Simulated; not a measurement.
# Calculated records

```xyz
2
Lattice="3.868 0.000 0.000 1.934 3.350 0.000 0.000 0.000 15.450" Properties=species:S:1:pos:R:3 subject="Polarisability and absorbance of two-dimensional Si (model structure)" method="DFT, PBE, plane-wave PAW, default files, scalar-relativistic, independent-particle optical response without local fields (and 2 further levels or steps)" program="unnamed code" settings_of_one_run="response mesh 18×18×1, line width 0.05 eV, carrier damping 0.1 eV, cutoff 420 eV, Fermi-Dirac occupations, smearing width 0.1 eV, geometry relaxed" cost="3 runs, 18 s in all on 4 threads of Arm Neoverse V2, shared host (the runs of this entry)" notes="Values taken over the cell’s volume include its vacuum. The program’s warnings: optics band completion and optics on partly filled bands. The bands touch at points that the ground state’s mesh misses, so this is a semimetal, and its carriers come from the smearing. The Fermi-Dirac width of 0.1 eV acts as an electron temperature of 1200 K in the carriers’ term. The carriers’ damping of 0.1 eV is typed, not computed; it shapes the response at the lowest energies." gap_on_the_path="0 eV" strongest_absorbance_peak="3.83 eV" peak_absorbance="31.2 %"
Si    0.000    0.000    7.499
Si    3.868    2.233    7.951
```

[Logs are printed without paths, hosts, clocks, repeated set-up lines and the standing remarks that a program may print on its own settings, such as how far it seeks lower states.]

[Hosts, paths, dates, database ids (printed as entryN), source tags and the programs' standing remarks are cut or masked in the printed files.]
